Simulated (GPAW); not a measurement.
Two runs on BaTiO3 (Pm-3m).

```xyz
5
Lattice="4.0060 0.0000 0.0000 0.0000 4.0060 0.0000 0.0000 0.0000 4.0060" Properties=species:S:1:pos:R:3 pbc="T T T"
Ba    2.0030    2.0030    2.0030
Ti    0.0000    0.0000    0.0000
O     2.0030    0.0000    0.0000
O     0.0000    2.0030    0.0000
O     0.0000    0.0000    2.0030
```

The cell and positions come from the Crystallography Open Database and are kept as given unless a step says otherwise. Spin-orbit coupling is left out unless a run names it.

The first (GPAW, G0W0 on PBE, PAW, 4×4×4 mesh, 337 bands, screening to 175 eV, Godby-Needs plasmon pole) moved the gap on the mesh from 1.78 eV to 3.54 eV.

Q: What gap does the second give (GPAW, G0W0 with rALDA vertex on PBE, PAW, 4×4×4 mesh, 157 bands, screening to 105 eV, Godby-Needs plasmon pole)?

3.44 eV, that is −0.09 eV from the first. 

These stock PAW sets were not made for GW.

In the G0W0 with rALDA vertex run levels were corrected at 2 k points alone, so a gap called «on the mesh» is the least over those, and an edge elsewhere would be missed.

Wall times in the study that this comes from, which may hold more runs than are used here (GPAW, PBE, BaTiO3, 5 atoms, k-mesh 4×4×4, cutoff 600 eV), all on 8 MPI ranks of Intel Xeon Platinum 8488C (Sapphire Rapids), shared host:

| run | bands | screening cutoff | frequencies | wall time |
| --- | --- | --- | --- | --- |
| states at fixed density | 347 | – | – | 15 s |
| GW | 337 | 175 eV | plasmon pole | 13 min |
| GW | 157 | 105 eV | plasmon pole | 2.2 min |

Each time is that of one step. Some steps read the files of earlier runs, which need not all be listed here.

[Paths, hosts, dates, memory and timing lines, banners, echoed tables and standing remarks are left out of the program output.]

[Logs are printed without paths, hosts, clocks, repeated set-up lines and the standing remarks that a program may print on its own settings, such as how far it seeks lower states.]

[Runs of the session that timed out or met a known fault of the program may be left out.]

[Hosts, paths, dates, database ids (printed as entryN), source tags and the programs' standing remarks are cut or masked in the printed files.]
